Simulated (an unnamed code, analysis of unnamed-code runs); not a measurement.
**U centre (hydride ion on a halide site) in CsI: local vibrational mode against experiment**

Aim: the local vibrational mode of the U centre (hydride ion on a halide site) in CsI, to be set beside the measurement. Set-up: PBE, 54-site cell, PBE lattice, 420 eV, k: the single point 1/4 1/4 1/4, the defect atoms alone displaced. The model is a cell of 54 host atoms with 1 I taken out and 1 H put in. The frequencies come from the force constants of the defect atoms alone, with every neighbour held at rest.

What was measured. Threefold local mode of H-: 283 cm⁻¹, by infrared absorption (4.2-77 K) (quoted in “Electronic Absorption and Internal and External Vibrational Data of Atomic and Molecular Ions Doped in Alkali Halide Crystals (NSRDS-NBS 52)”, 1974, S. C. Jain, A. V. R. Warrier, S. K. Agarwal, quoting earlier work (1969)).

Calculated with the unnamed code; plane-wave PAW DFT, PBE; relaxation of all atoms of a defect supercell.

**1. Starting point**

The cell holds 54 atoms: 27 Cs, 26 I and 1 H. Cell: a = 13.998 Å, b = 13.998 Å, c = 13.998 Å, α = 90.0°, β = 90.0°, γ = 90.0°. It derives from CsI (space group Pm-3m). Nearest the centre at fractional (0.500, 0.500, 0.500): H28 at 0.00 Å, Cs27 at 4.04 Å, Cs29 at 4.04 Å, Cs53 at 4.04 Å, Cs47 at 4.04 Å, Cs45 at 4.04 Å, Cs35 at 4.04 Å, Cs33 at 4.04 Å.

The host's primitive cell comes from a first run (plane-wave PAW DFT, PBE; relaxation of the host's cell and atoms): vectors of 4.666, 4.666 and 4.666 Å. That is 50.79 Å³ an atom, 6.7 % over the diffraction cell's volume. The supercell is built on it.

**2. Relaxation, charge 0**

Every later number rests on the structure around the defect, so the atoms are relaxed at the host's lattice first.

File relax/input.yaml:

```yaml
relax:
  f_tol: 0.01
  max_steps: 80
  escape_saddle: false
crystal:
  lattice:
    - [13.99806777, 0.0, 0.0]
    - [0.0, 13.99806777, 0.0]
    - [0.0, 0.0, 13.99806777]
  atoms:
    - { symbol: Cs, position: [0.0, 0.0, 0.0] }
    - { symbol: I, position: [0.166666667, 0.166666667, 0.166666667] }
    - { symbol: Cs, position: [0.0, 0.0, 0.333333333] }
    - { symbol: I, position: [0.166666667, 0.166666667, 0.5] }
    - { symbol: Cs, position: [0.0, 0.0, 0.666666667] }
    - { symbol: I, position: [0.166666667, 0.166666667, 0.833333333] }
    - { symbol: Cs, position: [0.0, 0.333333333, 0.0] }
    - { symbol: I, position: [0.166666667, 0.5, 0.166666667] }
    - { symbol: Cs, position: [0.0, 0.333333333, 0.333333333] }
    - { symbol: I, position: [0.166666667, 0.5, 0.5] }
    - { symbol: Cs, position: [0.0, 0.333333333, 0.666666667] }
    - { symbol: I, position: [0.166666667, 0.5, 0.833333333] }
    - { symbol: Cs, position: [0.0, 0.666666667, 0.0] }
    - { symbol: I, position: [0.166666667, 0.833333333, 0.166666667] }
    - { symbol: Cs, position: [0.0, 0.666666667, 0.333333333] }
    - { symbol: I, position: [0.166666667, 0.833333333, 0.5] }
    - { symbol: Cs, position: [0.0, 0.666666667, 0.666666667] }
    - { symbol: I, position: [0.166666667, 0.833333333, 0.833333333] }
    - { symbol: Cs, position: [0.333333333, 0.0, 0.0] }
    - { symbol: I, position: [0.5, 0.166666667, 0.166666667] }
    - { symbol: Cs, position: [0.333333333, 0.0, 0.333333333] }
    - { symbol: I, position: [0.5, 0.166666667, 0.5] }
    - { symbol: Cs, position: [0.333333333, 0.0, 0.666666667] }
    - { symbol: I, position: [0.5, 0.166666667, 0.833333333] }
    - { symbol: Cs, position: [0.333333333, 0.333333333, 0.0] }
    - { symbol: I, position: [0.5, 0.5, 0.166666667] }
    - { symbol: Cs, position: [0.333333333, 0.333333333, 0.333333333] }
    - { symbol: H, position: [0.5, 0.5, 0.5] }
    - { symbol: Cs, position: [0.333333333, 0.333333333, 0.666666667] }
    - { symbol: I, position: [0.5, 0.5, 0.833333333] }
    - { symbol: Cs, position: [0.333333333, 0.666666667, 0.0] }
    - { symbol: I, position: [0.5, 0.833333333, 0.166666667] }
    - { symbol: Cs, position: [0.333333333, 0.666666667, 0.333333333] }
    - { symbol: I, position: [0.5, 0.833333333, 0.5] }
    - { symbol: Cs, position: [0.333333333, 0.666666667, 0.666666667] }
    - { symbol: I, position: [0.5, 0.833333333, 0.833333333] }
    - { symbol: Cs, position: [0.666666667, 0.0, 0.0] }
    - { symbol: I, position: [0.833333333, 0.166666667, 0.166666667] }
    - { symbol: Cs, position: [0.666666667, 0.0, 0.333333333] }
    - { symbol: I, position: [0.833333333, 0.166666667, 0.5] }
    - { symbol: Cs, position: [0.666666667, 0.0, 0.666666667] }
    - { symbol: I, position: [0.833333333, 0.166666667, 0.833333333] }
    - { symbol: Cs, position: [0.666666667, 0.333333333, 0.0] }
    - { symbol: I, position: [0.833333333, 0.5, 0.166666667] }
    - { symbol: Cs, position: [0.666666667, 0.333333333, 0.333333333] }
    - { symbol: I, position: [0.833333333, 0.5, 0.5] }
    - { symbol: Cs, position: [0.666666667, 0.333333333, 0.666666667] }
    - { symbol: I, position: [0.833333333, 0.5, 0.833333333] }
    - { symbol: Cs, position: [0.666666667, 0.666666667, 0.0] }
    - { symbol: I, position: [0.833333333, 0.833333333, 0.166666667] }
    - { symbol: Cs, position: [0.666666667, 0.666666667, 0.333333333] }
    - { symbol: I, position: [0.833333333, 0.833333333, 0.5] }
    - { symbol: Cs, position: [0.666666667, 0.666666667, 0.666666667] }
    - { symbol: I, position: [0.833333333, 0.833333333, 0.833333333] }
basis:
  ecutwfc: 420
  xc_grid: 2
hamiltonian:
  xc: pbe
kpoints:
  mp_grid: { grid: [1, 1, 1], shift: [0.25, 0.25, 0.25] }
scf:
  occupations: { method: fermi_dirac, width: 0.01 }
  max_iter: 120
output:
  forces: true
checkpoint:
  write: "../relax.run"
  compress: false
  write_wavefunctions: true
  write_every: 100000
```

Launch:

```sh
dft run input.yaml --threads 2 --pin off --max-ram 4710MiB --backend cpu --events-out ev --progress --plain --runs-dir out
```

Numbers of over 12 decimals in the logs are rounded to 6 here.

The log of the run:

```text
[... repeated set-up lines and file paths are left out, and long positions are rounded to six places ...]
projector tables: rebuilt, as memory chose (as under --projector-tables rebuilt)
Engine: dft, aarch64-unknown-linux-gnu
Pseudopotentials: kind: paw
Pseudopotential: Cs, paw, valence charge 9, recommended cutoff 420 eV (normal), Cs.paw
Pseudopotential: I, paw, valence charge 17, recommended cutoff 420 eV (normal), I.paw
Pseudopotential: H, paw, valence charge 1, recommended cutoff 420 eV (normal), H.paw
Functional definition: PBE
  parameter kappa = 0.804
  parameter beta = 0.066725
  exchange = pbe_x(kappa = kappa, mu = beta*pi^2/3)
  correlation = pbe_c(beta = beta)
Crystal: 54 atoms, lattice volume = 2742.864 Å³
Basis set: ecut = 420 eV, 53715 PW (Γ), exchange–correlation on 192×192×192 points (8 copies of the dense FFT grid, shifted against one another)
Bands: 412, of which v1, the nominal top of the filled ones, is band 343 counted from 1 (342 counted from 0)
Symmetry: 12 space group operations
k-points: 1
Non-local potential: Cs, projectors of the file, l = 0: 3, l = 1: 2, l = 2: 2, l = 3: 2
Non-local potential: I, projectors of the file, l = 0: 2, l = 1: 2, l = 2: 2, l = 3: 2
Non-local potential: H, projectors of the file, l = 0: 2, l = 1: 1
PAW form: soft (Blöchl's): semilocal exchange-correlation on the pseudo side does not see the compensation charge
PAW one-centre angular grid: Cs, 194 points (default); XC on 64 Gauss nodes
PAW one-centre angular grid: I, 590 points (default); XC on 64 Gauss nodes
PAW one-centre angular grid: H, 110 points (default); XC on 64 Gauss nodes
Initial density: superposition of atomic densities (neutral atoms: chi_scale 0, normalization atom), corrected by the library's trained network
Initial wavefunctions: pseudopotential atomic-orbital guess
Functional: x = pbe(κ = 0.804, μ = 0.219515), c = pbe(β = 0.066725)
SCF iter   1: F=—  HF=-348542.133222 eV  |F-HF|=—  |Δ(HF+E_count)|=         —  Δρ=1.80e-3  dr2=3.98e-1  ethr=1.77e-3  ⟨swp⟩=20.0  Hψ=2185  notcnv=0  defer=25
preconditioner: auto → Resta (q_TF=auto, 2.166 Å⁻¹)  ε∞=2.8  [insulator: Δε(μ)=3.464 eV  Ē_g=10.289 eV  σ=0.010 eV  W_gap=1.00  n_scr=460 (ndim 8)  ℏωp=13.7 eV  f_vac=0.047  D(μ)=0.00/eV (n_scr^D=0)  ε∞_Penn≈2.8]
SCF iter   2: F=—  HF=-348542.027097 eV  |F-HF|=—  |Δ(HF+E_count)|=   1.06e-1  Δρ=7.49e-4  dr2=1.03e-1  ethr=5.80e-5  ⟨swp⟩=5.0  Hψ=828  notcnv=0  defer=63
SCF iter   3: F=—  HF=-348542.003775 eV  |F-HF|=—  |Δ(HF+E_count)|=   2.33e-2  Δρ=5.37e-4  dr2=1.55e-2  ethr=1.50e-5  ⟨swp⟩=4.0  Hψ=495  notcnv=0  defer=63
SCF iter   4: F=—  HF=-348542.004727 eV  |F-HF|=—  |Δ(HF+E_count)|=   9.52e-4  Δρ=1.84e-4  dr2=1.91e-3  ethr=2.27e-6  ⟨swp⟩=2.0  Hψ=698  notcnv=0  defer=63
SCF iter   5: F=—  HF=-348542.006492 eV  |F-HF|=—  |Δ(HF+E_count)|=   1.76e-3  Δρ=5.28e-5  dr2=9.73e-5  ethr=2.78e-7  ⟨swp⟩=4.0  Hψ=733  notcnv=0  defer=63
SCF iter   6: F=—  HF=-348542.006637 eV  |F-HF|=—  |Δ(HF+E_count)|=   1.45e-4  Δρ=1.41e-5  dr2=7.37e-6  ethr=1.42e-8  ⟨swp⟩=3.0  Hψ=593  notcnv=0  defer=63
SCF iter   7: F=-348542.006645 eV  HF=-348542.006645 eV  |F-HF|=1.70e-7  |Δ(HF+E_count)|=   8.10e-6  Δρ=2.97e-6  dr2=3.77e-7  ethr=3.64e-10  ⟨swp⟩=5.0  Hψ=1315  notcnv=0
SCF 1 converged in 7 iterations: F = -348542.006645 eV  dr2 = 3.77e-7
  greatest PAW one-centre occupation: 0.999 electrons in one spin orbital (limit 2), on the I atom at site 17 (counted from 0), in its partial waves of l = 2
relax step   1: F+E_penalty+E_count = -348542.00664497 eV  Δ(F+E_penalty+E_count) = +0.000e0 eV  max|allowed force component| = 6.313e-2 eV/Å  Δτ_max = 0.0000 Å  (7 SCF iters, dr2 threshold 2.50e-6 eV, accepted)
[... the SCF cycles and remarks between the steps are left out from here to the last step ...]
relax step   2: F+E_penalty+E_count = -348542.03592726 eV  Δ(F+E_penalty+E_count) = -2.928e-2 eV  max|allowed force component| = 3.901e-2 eV/Å  Δτ_max = 0.0412 Å  (6 SCF iters, dr2 threshold 2.49e-7 eV, accepted)
SCF iter   1: F=—  HF=-348542.090081 eV  |F-HF|=—  |Δ(HF+E_count)|=         —  Δρ=1.20e-3  dr2=1.10e-1  ethr=1.68e-4  ⟨swp⟩=8.0  Hψ=904  notcnv=0  defer=51
SCF iter   2: F=—  HF=-348542.060875 eV  |F-HF|=—  |Δ(HF+E_count)|=   2.92e-2  Δρ=5.12e-4  dr2=1.48e-2  ethr=1.60e-5  ⟨swp⟩=4.0  Hψ=596  notcnv=0  defer=63
SCF iter   3: F=—  HF=-348542.056777 eV  |F-HF|=—  |Δ(HF+E_count)|=   4.10e-3  Δρ=1.15e-4  dr2=4.10e-4  ethr=2.16e-6  ⟨swp⟩=4.0  Hψ=527  notcnv=0  defer=63
SCF iter   4: F=—  HF=-348542.056759 eV  |F-HF|=—  |Δ(HF+E_count)|=   1.77e-5  Δρ=2.64e-5  dr2=3.70e-5  ethr=5.98e-8  ⟨swp⟩=3.0  Hψ=563  notcnv=0  defer=63
SCF iter   5: F=—  HF=-348542.057703 eV  |F-HF|=—  |Δ(HF+E_count)|=   9.44e-4  Δρ=9.49e-6  dr2=2.90e-6  ethr=5.39e-9  ⟨swp⟩=2.0  Hψ=677  notcnv=0  defer=63
SCF iter   6: F=—  HF=-348542.057706 eV  |F-HF|=—  |Δ(HF+E_count)|=   2.39e-6  Δρ=2.73e-6  dr2=3.45e-7  ethr=4.22e-10  ⟨swp⟩=2.0  Hψ=662  notcnv=0  defer=63
SCF iter   7: F=-348542.057706 eV  HF=-348542.057706 eV  |F-HF|=1.01e-8  |Δ(HF+E_count)|=   1.46e-7  Δρ=8.39e-7  dr2=2.34e-8  ethr=1.46e-11  ⟨swp⟩=5.0  Hψ=1316  notcnv=0
SCF 3 converged in 7 iterations: F = -348542.057706 eV  dr2 = 2.34e-8
relax step   3: F+E_penalty+E_count = -348542.05770581 eV  Δ(F+E_penalty+E_count) = -2.178e-2 eV  max|allowed force component| = 6.361e-3 eV/Å  Δτ_max = 0.0735 Å  (7 SCF iters, accepted)
NSCF: frozen V_eff on 1 k-points
the band table was solved once a step of the walk had ended and its energy, with any forces and stress, was formed, with the checks that follow a solve (1939 applications of the Hamiltonian). They found nothing against the state; [...]
SCF converged after 7 iterations
Free energy (F): -348542.057706 eV
Harris-Foulkes:  -348542.057706 eV  (|F-HF|=1.01e-8)
Internal energy: -348542.057706 eV  (E = F + TS)
E sigma→0 (E₀):  -348542.057706 eV
Fermi energy:    5.986480 eV
--- Per-component energies (eV) ---
  E_band       = -11820.834121
  E_kinetic    = 8759.822169
  E_local      = -67062.841143  (includes V_loc(G=0)·N_el)
  E_nonlocal   = -1531.813070
  E_hartree    = 33108.817673
  E_xc         = -8051.812356
  E_vxc        = -6777.639306  (∫ρ·V_xc dr)
  E_paw        = -262043.800165  (= ΣΔE_a)
  E_vpaw       = -11425.997807  (= ΣTr[D̂ρ^β])
  E_aug_tail   = -0.001306  (compensation charges beyond the density's cutoff)
  E_ewald      = -51720.429508
  E_smearing   = -0.000000  (= −TS)
  E_closure    = -0.000000  (closes the sum)
  Σ components = -348542.057706   (vs F -348542.057706, Δ=0.00e0)
--- Forces (eV/Å), atoms counted from 1 ---
  atom   1  Cs     0.00000000     0.00000000    -0.00000000
  atom   2  I     -0.00636119    -0.00636119    -0.00636119
  [... 23 atoms left out ...]
  atom  26  I      0.00000281     0.00000281     0.00548510
  atom  27  Cs     0.00095407     0.00095407     0.00095407
  atom  28  H      0.00000000     0.00000000    -0.00000000
  atom  29  Cs     0.00096758     0.00096758    -0.00097938
  [... 3 atoms left out ...]
  atom  33  Cs     0.00096758    -0.00097938     0.00096758
  [... 1 atom left out ...]
  atom  35  Cs     0.00097938    -0.00096758    -0.00096758
  [... 9 atoms left out ...]
  atom  45  Cs    -0.00097938     0.00096758     0.00096758
  [... 1 atom left out ...]
  atom  47  Cs    -0.00096758     0.00097938    -0.00096758
  [... 3 atoms left out ...]
  atom  51  Cs    -0.00096758    -0.00096758     0.00097938
  [... 1 atom left out ...]
  atom  53  Cs    -0.00095407    -0.00095407    -0.00095407
  [... 1 atom left out ...]
  max |Σ_I F_I| component: 4.34e-18 eV/Å
--- Band table (eV) ---
  k-point 0: bands = ["-39.6321", "-39.6321", "-39.6321", "-39.6321", [... 404 left out ...] "9.4390", "9.4398", "9.4741", "9.4741"]
--- Relaxed structure (3 steps of the walk, 3 accepted, 0 SCFs on fresh bases) ---
  F+E_penalty+E_count = -348542.05770581 eV   max|allowed force component| = 6.361e-3 eV/Å
  atoms:
    - { symbol: Cs, position: [0, 0, 0] }
    - { symbol: I, position: [0.167436, 0.167436, 0.167436] }
    [... 23 atoms left out ...]
    - { symbol: I, position: [0.500007, 0.500007, 0.167950] }
    - { symbol: Cs, position: [0.338045, 0.338045, 0.338045] }
    - { symbol: H, position: [0.5, 0.5, 0.5] }
    - { symbol: Cs, position: [0.338069, 0.338069, 0.661943] }
    [... 3 atoms left out ...]
    - { symbol: Cs, position: [0.338069, 0.661943, 0.338069] }
    [... 1 atom left out ...]
    - { symbol: Cs, position: [0.338057, 0.661931, 0.661931] }
    [... 9 atoms left out ...]
    - { symbol: Cs, position: [0.661943, 0.338069, 0.338069] }
    [... 1 atom left out ...]
    - { symbol: Cs, position: [0.661931, 0.338057, 0.661931] }
    [... 3 atoms left out ...]
    - { symbol: Cs, position: [0.661931, 0.661931, 0.338057] }
    [... 1 atom left out ...]
    - { symbol: Cs, position: [0.661955, 0.661955, 0.661955] }
    [... 1 atom left out ...]
```

Wall time 5.7 min (2 threads of Arm Neoverse V2, shared host); peak memory 4.7 GiB; 11 min of CPU time.

The steps of the relaxation:

```csv
step,energy less that of the first step (eV),largest force component (eV/Å)
1,0.0000,0.0631
2,-0.0293,0.0390
3,-0.0511,0.0064
```

Forces are held to the 12 operations that the run works with; a distortion that breaks them can't arise in this run.

The atoms that moved most (Å):

```csv
atom,dx,dy,dz,length
Cs47,-0.066,0.066,-0.066,0.115
Cs51,-0.066,-0.066,0.066,0.115
Cs35,0.066,-0.066,-0.066,0.115
Cs29,0.066,0.066,-0.066,0.115
Cs45,-0.066,0.066,0.066,0.115
Cs33,0.066,-0.066,0.066,0.115
Cs27,0.066,0.066,0.066,0.114
Cs53,-0.066,-0.066,-0.066,0.114
```

Neighbours of H28 at the end:

```csv
atom,distance (Å)
Cs51,3.926
Cs47,3.926
Cs35,3.926
Cs45,3.926
Cs29,3.926
Cs33,3.926
Cs27,3.927
Cs53,3.927
```

Read from the output:

```
free energy : -348542.0577 eV
```

The relaxation ends 0.9 meV an atom lower, with a largest force component of 0.0064 eV/Å.

**3. Local vibrational modes**

Small displacements give forces, and their differences give the force constants; the supercell sets the range that they can have.

Only the defect atoms are displaced.

This step: plane-wave PAW DFT, PBE; finite-displacement force constants among the atoms nearest to a defect, the others at rest.

File modes/input.yaml:

```yaml
crystal:
  lattice:
    - [13.99806777, 0.0, 0.0]
    - [0.0, 13.99806777, 0.0]
    - [0.0, 0.0, 13.99806777]
  atoms:
    - { symbol: Cs, position: [0.0, 0.0, 0.0] }
    - { symbol: I, position: [0.167435699, 0.167435699, 0.167435699] }
[... 7 atom lines left out ...]
    - { symbol: I, position: [0.167950231, 0.500007121, 0.500007121] }
[... 16 atom lines left out ...]
    - { symbol: Cs, position: [0.338045475, 0.338045475, 0.338045475] }
    - { symbol: H, position: [0.5, 0.5, 0.5] }
    - { symbol: Cs, position: [0.338068669, 0.338068669, 0.661942737] }
[... 3 atom lines left out ...]
    - { symbol: Cs, position: [0.338068669, 0.661942737, 0.338068669] }
    - { symbol: I, position: [0.499992879, 0.832049769, 0.499992879] }
    - { symbol: Cs, position: [0.338057263, 0.661931331, 0.661931331] }
[... 9 atom lines left out ...]
    - { symbol: Cs, position: [0.661942737, 0.338068669, 0.338068669] }
    - { symbol: I, position: [0.832049769, 0.499992879, 0.499992879] }
    - { symbol: Cs, position: [0.661931331, 0.338057263, 0.661931331] }
[... 3 atom lines left out ...]
    - { symbol: Cs, position: [0.661931331, 0.661931331, 0.338057263] }
[... 1 atom line left out ...]
    - { symbol: Cs, position: [0.661954525, 0.661954525, 0.661954525] }
    - { symbol: I, position: [0.832564301, 0.832564301, 0.832564301] }
basis:
  ecutwfc: 420
  xc_grid: 2
hamiltonian:
  xc: pbe
kpoints:
  mp_grid: { grid: [1, 1, 1], shift: [0.25, 0.25, 0.25] }
scf:
  occupations: { method: fermi_dirac, width: 0.01 }
  max_iter: 120
output: {}
checkpoint:
  read: "../relax.run"
phonons:
  supercell: [1, 1, 1]
  displaced_sites: [27]
```

The log of the run:

```text
[...]
projector tables: rebuilt, as memory chose (as under --projector-tables rebuilt)
[...]
Crystal: 54 atoms, lattice volume = 2742.864 Å³
Basis set: ecut = 420 eV, 53715 PW (Γ), exchange–correlation on 192×192×192 points (8 copies of the dense FFT grid, shifted against one another)
Bands: 412, of which v1, the nominal top of the filled ones, is band 343 counted from 1 (342 counted from 0)
[... 1 set-up line as in the run before ...]
k-points: 1
[...]
Stability of the state it starts from, as read at its close in the unpolarized treatment: not read negative (Ritz values of 1 − χ₀K, real part plus size of imaginary part, from 0.97 to 1.5, by its mixing steps under the symmetry group of the SCF that read it)
[...]
iter 1 solved again at ethr=3.46e-12 eV; its pass at ethr=3.10e-3 eV (dr2=2.37e-8 eV) is discarded
[...]
[... 1 atom left out ...]
  max |Σ_I F_I| component: 3.47e-18 eV/Å
--- Band table (eV) ---
[...]
--- Phonons: 1 displaced member + reference (amplitude 0.0025 Å, Σ member SCF iterations 7) ---
  symmetry images taken by strict's conditions (phonons.symmetry_images: auto; settled by no image being taken that strict refuses)
  force constants formed among 1 of 54 sites (H 27); the other 53 at rest. The modes move the named sites alone.
  the frequencies, the zero-point energy and the sums are of the block with the acoustic sum rule laid on its rows. Row sums over every site: 3.1e-4 eV/Å² at the most
  transpose residual: 1.4e-20 eV/Å²
  largest component of a force at the reference: 4.2e-30 eV/Å on a named site, 6.3e-3 eV/Å on a site at rest
  frequencies among the named sites at Γ of the cell (cm⁻¹): 178.30 178.63 178.63
  unstable modes among the named sites: 0
  frequencies as built, with no sum rule (cm⁻¹): 178.58 178.84 178.84
  zero-point energy: 0.033200 eV/cell   skipped modes (ω ≤ 0): 0
  not written: the harmonic force-constant file, the file of eigenvectors (these modes' are written with the force constants), the density of states and the dispersion, which are of every site
[key lines of the parts left out:]
SCF converged after 5 iterations
Free energy (F): -348542.057706 eV
Fermi energy:    5.986451 eV
```

The job ended after 4.1 min (2 threads; peak memory 4.5 GiB).

The column dr2 measures how far the density is from self-consistency, as an energy; F and HF (Harris–Foulkes) agree once it is small.

This step gave:

| Quantity | Value |
| --- | --- |
| free energy | -348542.0577 eV |

The modes with the largest weight on the probed atoms (the light atom of a pair), for the masses of each isotope. Modes of the displaced atoms (local only where they lie over the host's phonons):

```csv
isotopes,mode (cm⁻¹),share of the defect atoms
H,178.6,1
H,178.6,1
H,178.3,1
D,126.4,1
D,126.4,1
D,126.1,1
```

**4. Summary of results**

- distance from the defect atom to its nearest neighbour: 3.926 Å
- threefold local mode of H-: 179 cm⁻¹
- threefold local mode of D-: 126 cm⁻¹
- time of the whole chain: 9.9 min on 2 threads

**Reading.** Threefold local mode of H-: computed 179 cm⁻¹, measured 283 cm⁻¹; 104 cm⁻¹ (37 %) below the measurement. With its neighbours held rigid the defect atom loses their recoil, which lowers a mode in which they move against it. The ion's well is wide, so the mode is sensitive to the lattice constant, one possible source of the difference.

[Logs are printed without paths, hosts, clocks, repeated set-up lines and the standing remarks that a program may print on its own settings, such as how far it seeks lower states.]

[Hosts, paths, dates, database ids (printed as entryN), source tags and the programs' standing remarks are cut or masked in the printed files.]

[For some hosts the program warned that the k-mesh of the response run may be too coarse for force constants and the static dielectric constant; such warnings are not shown here.]
